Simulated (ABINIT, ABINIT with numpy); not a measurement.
## Zero-point renormalisation of the gap of KBr by perturbation theory

How far do phonons shift the band edges of KBr, and how fast does the sum over wavevectors converge?

Calculated with ABINIT 10.8.3; DFT LDA, scalar-relativistic, plane waves, PseudoDojo norm-conserving pseudopotentials.

This is a report of a sequence of runs, with most program output left out.

**1. Starting point**

It takes space group Fm-3m (No. 225, cubic). The conventional cell has a = 6.600 Å, b = 6.600 Å, c = 6.600 Å, α = 90.00°, β = 90.00°, γ = 90.00°. Nearest to K lie 6 Br at 3.30 Å. Nearest to Br lie 6 K at 3.30 Å. Farther neighbours and most contacts between anions are not listed.

**2. Relaxing the structure**

Gaps and masses hang on the geometry, which is therefore relaxed at this level first.

relax.abi reads:

```
# relaxation
ionmov 2
optcell 2
ecutsm 0.5
dilatmx 1.08
ntime 40
tolmxf 2.0d-06
tolvrs 1.0d-14
prtwf 0
prtden 0
chksymtnons 0

# basis, mesh and filling
ecut 36.0
ngkpt 4 4 4
nshiftk 1
shiftk 0.0 0.0 0.0
istwfk *1
occopt 1
nband 8
nstep 100
diemac 9.0
prtebands 0
prtgsr 0

# cell and atoms
acell 8.819171838 8.819171838 8.819171838
rprim 
    -0.7071067812 0.0 0.7071067812
    0.0 0.7071067812 0.7071067812
    -0.7071067812 0.7071067812 0.0
ntypat 2
znucl 19 35
natom 2
typat 1 2
xred 
    0.0 0.0 0.0
    0.5 0.5 0.5
pp_dirpath "./pseudo"
pseudos "K.upf, Br.upf"
```

The run is started by

```
$ OMP_NUM_THREADS=1 mpirun -n 4 abinit relax.abi > relax.log
```

The job ended after 24 s (4 MPI ranks of Arm Neoverse V2, shared host; peak memory 0.1 GiB).

Relaxation path:

| step | energy less that of the first step (eV) | largest force (eV/Å) | volume (Å³) |
| --- | --- | --- | --- |
| 1 | 0.0000 | 0.0000 | 71.87 |
| 2 | -0.0037 | 0.0000 | 71.51 |
| 3 | -0.0394 | 0.0000 | 63.26 |
| 4 | -0.0413 | 0.0000 | 64.90 |
| 5 | -0.0414 | 0.0000 | 64.65 |
| 6 | -0.0414 | 0.0000 | 64.65 |

| conventional cell, symmetrised | before | after | change |
| --- | --- | --- | --- |
| a (Å) | 6.600 | 6.371 | -3.5 % |
| b (Å) | 6.600 | 6.371 | -3.5 % |
| c (Å) | 6.600 | 6.371 | -3.5 % |
| volume (Å³/atom) | 35.94 | 32.32 | -10.1 % |

The relaxed structure:

```xyz
2
Lattice="-3.1854 0.0000 3.1854 0.0000 3.1854 3.1854 -3.1854 3.1854 0.0000" Properties=species:S:1:pos:R:3 pbc="T T T"
K     0.0000    0.0000    0.0000
Br   -3.1854    3.1854    3.1854
```

This step gave:

* free energy: -1247.1870 eV
* volume per atom: 32.32 Å³
* pressure: 1.59e-5 GPa

The cell shrank by 10.1 % in volume.

**3. Ground state**

The ground state, with its potential written out for the Sternheimer part of the self-energy.

gs.abi reads:

```
# ground state
tolvrs 1.0d-16
prtden 1
prtwf 1

# basis, mesh and filling
ecut 36.0
ngkpt 4 4 4
nshiftk 1
shiftk 0.0 0.0 0.0
istwfk *1
occopt 1
nband 8
nstep 100
diemac 9.0
prtebands 0
prtgsr 0

# cell and atoms
acell 8.51303293 8.51303293 8.51303293
rprim 
    -0.7071067812 0.0 0.7071067812
    0.0 0.7071067812 0.7071067812
    -0.7071067812 0.7071067812 0.0
ntypat 2
znucl 19 35
natom 2
typat 1 2
xred 
    0.0 0.0 0.0
    0.5 0.5 0.5
pp_dirpath "./pseudo"
pseudos "K.upf, Br.upf"

prtpot 1
```

The run is started by

```
$ OMP_NUM_THREADS=1 mpirun -n 4 abinit gs.abi > gs.log
```

Wall time 4.4 s (4 MPI ranks); peak memory 0.09 GiB.

This step gave:

- pressure: -0.005969 GPa

The run ends at a pressure of -0.01 GPa.

**4. Linear response on the coarse mesh**

Phonons and first-order potentials on the 4×4×4 mesh, with the field response for the long-range dipole terms.

dfpt.abi reads:

```
ndtset 9

# common to the responses
getwfk_filepath "gso_WFK"
nqpt 1
kptopt 3
rfphon 1
rfatpol 1 2
rfdir 1 1 1
tolvrs 1.0d-08
prtpot 1
prtwf 0
prepgkk 0

# d/dk
qpt1 0.0 0.0 0.0
kptopt1 2
rfphon1 0
rfelfd1 2
iscf1 -3
tolvrs1 0.0
tolwfr1 1.0d-18
prtwf1 1
prtpot1 0

# zone centre: displacements and field
qpt2 0.0 0.0 0.0
kptopt2 2
rfelfd2 3
getddk2 1

# the other wavevectors
qpt3 0.25 0.0 0.0
qpt4 0.5 0.0 0.0
qpt5 0.25 0.25 0.0
qpt6 0.5 0.25 0.0
qpt7 -0.25 0.25 0.0
qpt8 0.5 0.5 0.0
qpt9 -0.25 0.5 0.25
getwfq_filepath3 "gso_WFK"
getwfq_filepath4 "gso_WFK"
getwfq_filepath5 "gso_WFK"
getwfq_filepath6 "gso_WFK"
getwfq_filepath7 "gso_WFK"
getwfq_filepath8 "gso_WFK"
getwfq_filepath9 "gso_WFK"

# basis, mesh and filling
ecut 36.0
ngkpt 4 4 4
nshiftk 1
shiftk 0.0 0.0 0.0
istwfk *1
occopt 1
nband 8
nstep 100
diemac 9.0
prtebands 0
prtgsr 0

# cell and atoms
acell 8.51303293 8.51303293 8.51303293
rprim 
    -0.7071067812 0.0 0.7071067812
    0.0 0.7071067812 0.7071067812
    -0.7071067812 0.7071067812 0.0
ntypat 2
znucl 19 35
natom 2
typat 1 2
xred 
    0.0 0.0 0.0
    0.5 0.5 0.5
pp_dirpath "./pseudo"
pseudos "K.upf, Br.upf"
```

The run is started by

```
$ OMP_NUM_THREADS=1 mpirun -n 4 abinit dfpt.abi > dfpt.log
```

The job ended after 7.5 min (4 MPI ranks; peak memory 0.15 GiB; 30 min of CPU time).

ε∞:

```
2.80 0.00 0.00
0.00 2.80 0.00
0.00 0.00 2.80
```

The ε∞ is isotropic, 2.80.

**5. Bands for the sum, k-mesh 4×4×4**

The sum over wavevectors needs wavefunctions at k + q, with a few empty bands.

nscf4_18.abi reads:

```
# bands on the mesh of the sum
iscf -2
getden_filepath "gso_DEN"
tolwfr 1.0d-16
nbdbuf 4
prtwf 1

# basis, mesh and filling
ecut 36.0
ngkpt 4 4 4
nshiftk 1
shiftk 0.0 0.0 0.0
istwfk *1
occopt 1
nband 22
nstep 100
diemac 9.0
prtebands 0
prtgsr 0

# cell and atoms
acell 8.51303293 8.51303293 8.51303293
rprim 
    -0.7071067812 0.0 0.7071067812
    0.0 0.7071067812 0.7071067812
    -0.7071067812 0.7071067812 0.0
ntypat 2
znucl 19 35
natom 2
typat 1 2
xred 
    0.0 0.0 0.0
    0.5 0.5 0.5
pp_dirpath "./pseudo"
pseudos "K.upf, Br.upf"
```

The run is started by

```
$ OMP_NUM_THREADS=1 mpirun -n 4 abinit nscf4_18.abi > nscf4_18.log
```

The job ended after 7.3 s (4 MPI ranks; peak memory 0.08 GiB; 29 s of CPU time).

This step gave:

* gap on the mesh of this run: 4.322 eV

**6. Self-energy, k-mesh 4×4×4, fine mesh 4×4×4**

The Fan–Migdal and Debye–Waller terms at the band edges. High empty bands enter by the Sternheimer equation, and the divergence of polar coupling at the zone centre is integrated analytically.

eph_q4.abi reads:

```
# electron-phonon self-energy
optdriver 7
eph_task 4
getddb_filepath "merged_DDB"
getdvdb_filepath "merged_DVDB"
getwfk_filepath "nscf4_18o_WFK"
getpot_filepath "gso_POT"
ddb_ngqpt 4 4 4
eph_ngqpt_fine 4 4 4
eph_stern 1
eph_intmeth 1
zcut 0.01 eV
tmesh 0.0 100.0 9
gw_qprange 0
symsigma 1
eph_frohl_ntheta 12
nfreqsp 241
freqspmax 2.4 eV
prtphdos 0
mixprec 1
boxcutmin 1.1
tolwfr 1.0d-14

# basis, mesh and filling
ecut 36.0
ngkpt 4 4 4
nshiftk 1
shiftk 0.0 0.0 0.0
istwfk *1
occopt 1
nband 18
nstep 100
diemac 9.0
prtebands 0
prtgsr 0

# cell and atoms
acell 8.51303293 8.51303293 8.51303293
rprim 
    -0.7071067812 0.0 0.7071067812
    0.0 0.7071067812 0.7071067812
    -0.7071067812 0.7071067812 0.0
ntypat 2
znucl 19 35
natom 2
typat 1 2
xred 
    0.0 0.0 0.0
    0.5 0.5 0.5
pp_dirpath "./pseudo"
pseudos "K.upf, Br.upf"
```

mrgddb.in reads:

```
merged_DDB
merged
8
dfpto_DS2_DDB
dfpto_DS3_DDB
dfpto_DS4_DDB
dfpto_DS5_DDB
dfpto_DS6_DDB
dfpto_DS7_DDB
dfpto_DS8_DDB
dfpto_DS9_DDB
```

mrgdv.in reads:

```
merged_DVDB
merged
28
dfpto_DS2_POT1
dfpto_DS2_POT4
dfpto_DS3_POT1
dfpto_DS3_POT2
dfpto_DS3_POT4
dfpto_DS3_POT5
dfpto_DS4_POT1
dfpto_DS4_POT2
dfpto_DS4_POT4
dfpto_DS4_POT5
dfpto_DS5_POT1
dfpto_DS5_POT4
dfpto_DS6_POT1
dfpto_DS6_POT2
dfpto_DS6_POT3
dfpto_DS6_POT4
dfpto_DS6_POT5
dfpto_DS6_POT6
dfpto_DS7_POT1
dfpto_DS7_POT3
dfpto_DS7_POT4
dfpto_DS7_POT6
dfpto_DS8_POT1
dfpto_DS8_POT4
dfpto_DS9_POT1
dfpto_DS9_POT2
dfpto_DS9_POT4
dfpto_DS9_POT5
```

The run is started by

```
$ OMP_NUM_THREADS=1 mpirun -n 4 abinit eph_q4.abi > eph_q4.log
```

It took 3.6 s on 4 MPI ranks; peak memory 0.09 GiB; 14 s of CPU time.

Bands 1 to 8 are filled. Self energy, by row:

| T (K) | k1 | k2 | k3 | band | E_KS (eV) | E_QP (eV) | E_QP - E_KS (eV) | Re Sigma(E_KS) (eV) | Im Sigma(E_KS) (eV) | Z | Fan-Migdal (eV) | Debye-Waller (eV) |
| --- | --- | --- | --- | --- | --- | --- | --- | --- | --- | --- | --- | --- |
| 0 | 0 | 0 | 0 | 6 | 0.46 | 0.642 | 0.182 | 0.201 | -0.001 | 0.903 | -0.176 | 0.377 |
| 0 | 0 | 0 | 0 | 7 | 0.46 | 0.642 | 0.182 | 0.201 | -0.001 | 0.903 | -0.176 | 0.377 |
| 0 | 0 | 0 | 0 | 8 | 0.46 | 0.642 | 0.182 | 0.201 | -0.001 | 0.903 | -0.176 | 0.377 |
| 0 | 0 | 0 | 0 | 9 | 4.783 | 4.6 | -0.183 | -0.184 | 0 | 0.991 | -0.474 | 0.289 |
| 300 | 0 | 0 | 0 | 6 | 0.46 | 0.663 | 0.203 | 0.285 | -0.004 | 0.711 | -2.364 | 2.649 |
| 300 | 0 | 0 | 0 | 7 | 0.46 | 0.663 | 0.203 | 0.285 | -0.004 | 0.711 | -2.364 | 2.649 |
| 300 | 0 | 0 | 0 | 8 | 0.46 | 0.663 | 0.203 | 0.285 | -0.004 | 0.711 | -2.364 | 2.649 |
| 300 | 0 | 0 | 0 | 9 | 4.783 | 4.561 | -0.222 | -0.233 | 0 | 0.954 | -2.017 | 1.784 |
| 600 | 0 | 0 | 0 | 6 | 0.46 | 0.679 | 0.219 | 0.395 | -0.008 | 0.553 | -4.871 | 5.267 |
| 600 | 0 | 0 | 0 | 7 | 0.46 | 0.679 | 0.219 | 0.395 | -0.008 | 0.553 | -4.871 | 5.267 |
| 600 | 0 | 0 | 0 | 8 | 0.46 | 0.679 | 0.219 | 0.395 | -0.008 | 0.553 | -4.871 | 5.267 |
| 600 | 0 | 0 | 0 | 9 | 4.783 | 4.516 | -0.267 | -0.292 | -0.001 | 0.913 | -3.83 | 3.538 |

Non-adiabatic Allen-Heine-Cardona theory, fixed cell. Table of shift of the fundamental gap, on the mass shell by temperature:

| temperature (K) | shift of the fundamental gap, on the mass shell (meV) |
| --- | --- |
| 0 | -385 |
| 100 | -412 |
| 200 | -462 |
| 300 | -518 |
| 400 | -574 |
| 500 | -630 |
| 600 | -687 |
| 700 | -744 |
| 800 | -801 |

**7. The electron–phonon self-energy, k-mesh 8×8×8, fine mesh 8×8×8**

A denser mesh for the sum, with the potentials interpolated from the coarse one.

eph_q8.abi, as its differences from eph_q4.abi of step 6:

```diff
@@ -5,6 +5,6 @@
 getdvdb_filepath "merged_DVDB"
-getwfk_filepath "nscf4_18o_WFK"
+getwfk_filepath "nscf8_18o_WFK"
 getpot_filepath "gso_POT"
 ddb_ngqpt 4 4 4
-eph_ngqpt_fine 4 4 4
+eph_ngqpt_fine 8 8 8
 eph_stern 1
@@ -25,3 +25,3 @@
 ecut 36.0
-ngkpt 4 4 4
+ngkpt 8 8 8
 nshiftk 1
```

The run is started by

```
$ OMP_NUM_THREADS=1 mpirun -n 4 abinit eph_q8.abi > eph_q8.log
```

Run time: 8.5 s. Hardware: 4 MPI ranks; peak memory 0.12 GiB; 34 s of CPU time.

Bands 1 to 8 are filled; E_QP and Z are left blank where the level sits near a pole and the linearised equation fails. Self energy, by row:

| T (K) | k1 | k2 | k3 | band | E_KS (eV) | E_QP (eV) | E_QP - E_KS (eV) | Re Sigma(E_KS) (eV) | Im Sigma(E_KS) (eV) | Z | Fan-Migdal (eV) | Debye-Waller (eV) |
| --- | --- | --- | --- | --- | --- | --- | --- | --- | --- | --- | --- | --- |
| 0 | 0 | 0 | 0 | 6 | 0.46 | 0.563 | 0.103 | 0.136 | -0.003 | 0.754 | -0.252 | 0.388 |
| 0 | 0 | 0 | 0 | 7 | 0.46 | 0.563 | 0.103 | 0.136 | -0.003 | 0.754 | -0.252 | 0.388 |
| 0 | 0 | 0 | 0 | 8 | 0.46 | 0.563 | 0.103 | 0.136 | -0.003 | 0.754 | -0.252 | 0.388 |
| 0 | 0 | 0 | 0 | 9 | 4.783 | 4.681 | -0.101 | -0.103 | 0 | 0.982 | -0.4 | 0.297 |
| 300 | 0 | 0 | 0 | 6 | 0.46 | - | - | 0.269 | -0.014 | - | -2.616 | 2.885 |
| 300 | 0 | 0 | 0 | 7 | 0.46 | - | - | 0.269 | -0.014 | - | -2.616 | 2.885 |
| 300 | 0 | 0 | 0 | 8 | 0.46 | - | - | 0.269 | -0.014 | - | -2.616 | 2.885 |
| 300 | 0 | 0 | 0 | 9 | 4.783 | 4.633 | -0.149 | -0.161 | -0.001 | 0.926 | -2.101 | 1.94 |
| 600 | 0 | 0 | 0 | 6 | 0.46 | - | - | 0.452 | -0.03 | - | -5.286 | 5.738 |
| 600 | 0 | 0 | 0 | 7 | 0.46 | - | - | 0.452 | -0.03 | - | -5.286 | 5.738 |
| 600 | 0 | 0 | 0 | 8 | 0.46 | - | - | 0.452 | -0.03 | - | -5.286 | 5.738 |
| 600 | 0 | 0 | 0 | 9 | 4.783 | 4.58 | -0.202 | -0.234 | -0.002 | 0.863 | -4.084 | 3.85 |

Non-adiabatic Allen-Heine-Cardona theory, fixed cell. Shift of the fundamental gap, on the mass shell against temperature:

| temperature (K) | shift of the fundamental gap, on the mass shell (meV) |
| --- | --- |
| 0 | -239 |
| 100 | -273 |
| 200 | -348 |
| 300 | -430 |
| 400 | -515 |
| 500 | -601 |
| 600 | -686 |
| 700 | -773 |
| 800 | -859 |

On the mass shell the zero-point shift moves by +146 meV from the mesh before.

**8. The electron–phonon self-energy, k-mesh 16×16×16, fine mesh 16×16×16**

eph_q16.abi, as its differences from eph_q8.abi of step 7:

```diff
@@ -5,6 +5,6 @@
 getdvdb_filepath "merged_DVDB"
-getwfk_filepath "nscf8_18o_WFK"
+getwfk_filepath "nscf16_18o_WFK"
 getpot_filepath "gso_POT"
 ddb_ngqpt 4 4 4
-eph_ngqpt_fine 8 8 8
+eph_ngqpt_fine 16 16 16
 eph_stern 1
@@ -25,3 +25,3 @@
 ecut 36.0
-ngkpt 8 8 8
+ngkpt 16 16 16
 nshiftk 1
```

The run is started by

```
$ OMP_NUM_THREADS=1 mpirun -n 4 abinit eph_q16.abi > eph_q16.log
```

Run time: 30 s. Hardware: 4 MPI ranks; peak memory 0.2 GiB; 2 min of CPU time.

Bands 1 to 8 are filled; E_QP and Z are left blank where the level sits near a pole and the linearised equation fails. Self energy, by row:

| T (K) | k1 | k2 | k3 | band | E_KS (eV) | E_QP (eV) | E_QP - E_KS (eV) | Re Sigma(E_KS) (eV) | Im Sigma(E_KS) (eV) | Z | Fan-Migdal (eV) | Debye-Waller (eV) |
| --- | --- | --- | --- | --- | --- | --- | --- | --- | --- | --- | --- | --- |
| 0 | 0 | 0 | 0 | 6 | 0.46 | 0.524 | 0.064 | 0.116 | -0.009 | 0.553 | -0.275 | 0.391 |
| 0 | 0 | 0 | 0 | 7 | 0.46 | 0.524 | 0.064 | 0.116 | -0.009 | 0.553 | -0.275 | 0.391 |
| 0 | 0 | 0 | 0 | 8 | 0.46 | 0.524 | 0.064 | 0.116 | -0.009 | 0.553 | -0.275 | 0.391 |
| 0 | 0 | 0 | 0 | 9 | 4.783 | 4.719 | -0.064 | -0.068 | -0.001 | 0.935 | -0.367 | 0.299 |
| 300 | 0 | 0 | 0 | 6 | 0.46 | - | - | 0.258 | -0.091 | - | -2.767 | 3.025 |
| 300 | 0 | 0 | 0 | 7 | 0.46 | - | - | 0.258 | -0.091 | - | -2.767 | 3.025 |
| 300 | 0 | 0 | 0 | 8 | 0.46 | - | - | 0.258 | -0.091 | - | -2.767 | 3.025 |
| 300 | 0 | 0 | 0 | 9 | 4.783 | 4.67 | -0.112 | -0.141 | -0.003 | 0.797 | -2.174 | 2.033 |
| 600 | 0 | 0 | 0 | 6 | 0.46 | - | - | 0.452 | -0.213 | - | -5.565 | 6.017 |
| 600 | 0 | 0 | 0 | 7 | 0.46 | - | - | 0.452 | -0.213 | - | -5.565 | 6.017 |
| 600 | 0 | 0 | 0 | 8 | 0.46 | - | - | 0.452 | -0.213 | - | -5.565 | 6.017 |
| 600 | 0 | 0 | 0 | 9 | 4.783 | 4.626 | -0.156 | -0.236 | -0.005 | 0.66 | -4.273 | 4.037 |

Non-adiabatic Allen-Heine-Cardona theory, fixed cell. Shift of the fundamental gap, on the mass shell against temperature:

| temperature (K) | shift of the fundamental gap, on the mass shell (meV) |
| --- | --- |
| 0 | -184 |
| 100 | -221 |
| 200 | -305 |
| 300 | -399 |
| 400 | -495 |
| 500 | -591 |
| 600 | -688 |
| 700 | -786 |
| 800 | -885 |

On the mass shell the zero-point shift moves by +55 meV from the mesh before.

**9. Bands for the sum, k-mesh 24×24×24**

Against step 5, at the same geometry, the k-mesh changes.

nscf24_18.abi, as its differences from nscf4_18.abi of step 5:

```diff
@@ -9,3 +9,3 @@
 ecut 36.0
-ngkpt 4 4 4
+ngkpt 24 24 24
 nshiftk 1
```

The mesh is denser.

The run is started by

```
$ OMP_NUM_THREADS=1 mpirun -n 4 abinit nscf24_18.abi > nscf24_18.log
```

Elapsed: 4 min, on 4 MPI ranks; peak memory 0.24 GiB; 16 min of CPU time.

**10. Self-energy, k-mesh 24×24×24, fine mesh 24×24×24**

eph_q24.abi, as its differences from eph_q16.abi of step 8:

```diff
@@ -5,6 +5,6 @@
 getdvdb_filepath "merged_DVDB"
-getwfk_filepath "nscf16_18o_WFK"
+getwfk_filepath "nscf24_18o_WFK"
 getpot_filepath "gso_POT"
 ddb_ngqpt 4 4 4
-eph_ngqpt_fine 16 16 16
+eph_ngqpt_fine 24 24 24
 eph_stern 1
@@ -25,3 +25,3 @@
 ecut 36.0
-ngkpt 16 16 16
+ngkpt 24 24 24
 nshiftk 1
```

The run is started by

```
$ OMP_NUM_THREADS=1 mpirun -n 4 abinit eph_q24.abi > eph_q24.log
```

Wall time 84 s (4 MPI ranks); peak memory 0.37 GiB.

Bands 1 to 8 are filled; E_QP and Z are left blank where the level sits near a pole and the linearised equation fails. Self energy, by row:

| T (K) | k1 | k2 | k3 | band | E_KS (eV) | E_QP (eV) | E_QP - E_KS (eV) | Re Sigma(E_KS) (eV) | Im Sigma(E_KS) (eV) | Z | Fan-Migdal (eV) | Debye-Waller (eV) |
| --- | --- | --- | --- | --- | --- | --- | --- | --- | --- | --- | --- | --- |
| 0 | 0 | 0 | 0 | 6 | 0.46 | - | - | 0.113 | -0.013 | - | -0.279 | 0.392 |
| 0 | 0 | 0 | 0 | 7 | 0.46 | - | - | 0.113 | -0.013 | - | -0.279 | 0.392 |
| 0 | 0 | 0 | 0 | 8 | 0.46 | - | - | 0.113 | -0.013 | - | -0.279 | 0.392 |
| 0 | 0 | 0 | 0 | 9 | 4.783 | 4.731 | -0.052 | -0.06 | -0.002 | 0.864 | -0.359 | 0.299 |
| 300 | 0 | 0 | 0 | 6 | 0.46 | - | - | 0.274 | -0.091 | - | -2.798 | 3.073 |
| 300 | 0 | 0 | 0 | 7 | 0.46 | - | - | 0.274 | -0.091 | - | -2.798 | 3.073 |
| 300 | 0 | 0 | 0 | 8 | 0.46 | - | - | 0.274 | -0.091 | - | -2.798 | 3.073 |
| 300 | 0 | 0 | 0 | 9 | 4.783 | 4.696 | -0.087 | -0.148 | -0.008 | 0.583 | -2.214 | 2.065 |
| 600 | 0 | 0 | 0 | 6 | 0.46 | - | - | 0.499 | -0.209 | - | -5.614 | 6.113 |
| 600 | 0 | 0 | 0 | 7 | 0.46 | - | - | 0.499 | -0.209 | - | -5.614 | 6.113 |
| 600 | 0 | 0 | 0 | 8 | 0.46 | - | - | 0.499 | -0.209 | - | -5.614 | 6.113 |
| 600 | 0 | 0 | 0 | 9 | 4.783 | - | - | -0.268 | -0.017 | - | -4.368 | 4.101 |

Non-adiabatic Allen-Heine-Cardona theory, fixed cell. The shift of the fundamental gap, on the mass shell by temperature:

| temperature (K) | shift of the fundamental gap, on the mass shell (meV) |
| --- | --- |
| 0 | -173 |
| 100 | -213 |
| 200 | -312 |
| 300 | -422 |
| 400 | -536 |
| 500 | -651 |
| 600 | -767 |
| 700 | -883 |
| 800 | -999 |

On the mass shell the zero-point shift moves by +11 meV from the mesh before.

**11. Self-energy on 24×24×24, no Fröhlich term, k-mesh 24×24×24, fine mesh 24×24×24**

eph_q24-nofrohl.abi, as its differences from eph_q24.abi of step 10:

```diff
@@ -15,3 +15,3 @@
 symsigma 1
-eph_frohl_ntheta 12
+eph_frohl_ntheta 0
 nfreqsp 241
```

The run is started by

```
$ OMP_NUM_THREADS=1 mpirun -n 4 abinit eph_q24-nofrohl.abi > eph_q24-nofrohl.log
```

Elapsed: 83 s, on 4 MPI ranks; peak memory 0.37 GiB.

Numbers from this step:

* zero-point shift, linearised: -67 meV
* zero-point shift on the mass shell: -115 meV
* valence shift: 84 meV, on the mass shell, 0 K
* conduction shift: -31 meV, on the mass shell, 0 K
* gap shift at 300 K: -365 meV

Bands 1 to 8 are filled; E_QP and Z are left blank where the level sits near a pole and the linearised equation fails. Self energy, by row:

| T (K) | k1 | k2 | k3 | band | E_KS (eV) | E_QP (eV) | E_QP - E_KS (eV) | Re Sigma(E_KS) (eV) | Im Sigma(E_KS) (eV) | Z | Fan-Migdal (eV) | Debye-Waller (eV) |
| --- | --- | --- | --- | --- | --- | --- | --- | --- | --- | --- | --- | --- |
| 0 | 0 | 0 | 0 | 6 | 0.46 | - | - | 0.084 | -0.013 | - | -0.308 | 0.392 |
| 0 | 0 | 0 | 0 | 7 | 0.46 | - | - | 0.084 | -0.013 | - | -0.308 | 0.392 |
| 0 | 0 | 0 | 0 | 8 | 0.46 | - | - | 0.084 | -0.013 | - | -0.308 | 0.392 |
| 0 | 0 | 0 | 0 | 9 | 4.783 | 4.756 | -0.027 | -0.031 | -0.002 | 0.864 | -0.33 | 0.299 |
| 300 | 0 | 0 | 0 | 6 | 0.46 | - | - | 0.245 | -0.091 | - | -2.827 | 3.073 |
| 300 | 0 | 0 | 0 | 7 | 0.46 | - | - | 0.245 | -0.091 | - | -2.827 | 3.073 |
| 300 | 0 | 0 | 0 | 8 | 0.46 | - | - | 0.245 | -0.091 | - | -2.827 | 3.073 |
| 300 | 0 | 0 | 0 | 9 | 4.783 | 4.713 | -0.07 | -0.12 | -0.008 | 0.583 | -2.185 | 2.065 |
| 600 | 0 | 0 | 0 | 6 | 0.46 | - | - | 0.47 | -0.209 | - | -5.642 | 6.113 |
| 600 | 0 | 0 | 0 | 7 | 0.46 | - | - | 0.47 | -0.209 | - | -5.642 | 6.113 |
| 600 | 0 | 0 | 0 | 8 | 0.46 | - | - | 0.47 | -0.209 | - | -5.642 | 6.113 |
| 600 | 0 | 0 | 0 | 9 | 4.783 | - | - | -0.239 | -0.017 | - | -4.34 | 4.101 |

Non-adiabatic Allen-Heine-Cardona theory, fixed cell. Table of shift of the fundamental gap, on the mass shell by temperature:

| temperature (K) | shift of the fundamental gap, on the mass shell (meV) |
| --- | --- |
| 0 | -115 |
| 100 | -156 |
| 200 | -256 |
| 300 | -365 |
| 400 | -479 |
| 500 | -594 |
| 600 | -709 |
| 700 | -825 |
| 800 | -941 |

This run: without the analytic Froehlich term at the zone centre.

Side by side:

| quantity | this run | reference run on the same mesh | difference |
| --- | --- | --- | --- |
| zero-point shift on the mass shell (meV) | -115 | -173 | 58 |
| valence shift (meV, on the mass shell, 0 K) | 84 | 113 | -29 |
| conduction shift (meV, on the mass shell, 0 K) | -31 | -60 | 29 |
| gap shift at 300 K (meV) | -365 | -422 | 57 |

One result that differs is the conduction shift, -31 meV, on the mass shell, 0 K against -60 meV, on the mass shell, 0 K.

**12. Convergence with the mesh**

This step: DFT LDA, scalar-relativistic, plane waves, PseudoDojo norm-conserving pseudopotentials (ABINIT with numpy post-processing).

Hardware: a CPU of Arm Neoverse V2, shared host.

Fundamental gap on each mesh; potentials interpolated from the coarse mesh. Series, by row:

| mesh of the sum | Kohn-Sham gap (eV) | zero-point shift, linearised quasiparticle equation (meV) | zero-point shift on the mass shell (meV) | the same without the Froehlich term at the zone centre (meV) | shift at 300 K on the mass shell (meV) | CPU time with the phonons (s) |
| --- | --- | --- | --- | --- | --- | --- |
| 4x4x4 | 4.323 | -365 | -385 | -42 | -518 | 1851 |
| 8x8x8 | 4.323 | -204 | -239 | -67 | -430 | 1924 |
| 16x16x16 | 4.323 | -128 | -184 | -98 | -399 | 2271 |
| 24x24x24 | 4.323 | -106 | -173 | -115 | -422 | 3098 |

[end of part 1 of 2]

[Launcher and loader lines and one remark on files are left out of these logs.]

[Logs are printed without paths, hosts, clocks, repeated set-up lines and the standing remarks that a program may print on its own settings, such as how far it seeks lower states.]

[Hosts, paths, dates, database ids (printed as entryN), source tags and the programs' standing remarks are cut or masked in the printed files.]
